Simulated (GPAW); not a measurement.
An input for GPAW 26.7.0 (GaP (F-43m)):

```python
import json
import numpy as np
from gpaw.mpi import world
from gpaw.response.g0w0 import G0W0

gw = G0W0('full.gpw',
    filename='gw',
    kpts=[0, 5],
    bands=(2, 6),
    ecut=150,
    nbands=168,
    integrate_gamma='WS',
    ppa=True)
gw.calculate()
res = {mode: {k: v for k, v in r.items() if k != 'sigma_eskwn'}
       for mode, r in gw.all_results.items()}

if world.rank == 0:
    with open('result.json', 'w') as f:
        json.dump(res, f, default=lambda x: x.tolist())
```

```sh
mpirun -n 4 gpaw python run.py
```

The stored states that it reads are on a 4×4×4 mesh. It takes space group F-43m (No. 216, cubic). Conventional cell: a = 5.450 Å, b = 5.450 Å, c = 5.450 Å, α = 90.00°, β = 90.00°, γ = 90.00°. Nearest to Ga lie 4 P at 2.36 Å. P has 4 Ga at 2.36 Å nearest. Farther neighbours are not listed.

Q: How long will it take on 4 MPI ranks of Arm Neoverse V1, shared host, and how much memory?

It took 28 s; on shared hardware allow 14 s to 55 s. Peak host memory was 1.0 GiB.

The screening grows as filled bands × empty bands × pairs of k points, times the square of the screening basis for the matrix.

[Paths, hosts, dates, memory and timing lines, banners, echoed tables and standing remarks are left out of the program output.]

[Logs are printed without paths, hosts, clocks, repeated set-up lines and the standing remarks that a program may print on its own settings, such as how far it seeks lower states.]

[Runs of the session that timed out or met a known fault of the program may be left out.]

[Hosts, paths, dates, database ids (printed as entryN), source tags and the programs' standing remarks are cut or masked in the printed files.]
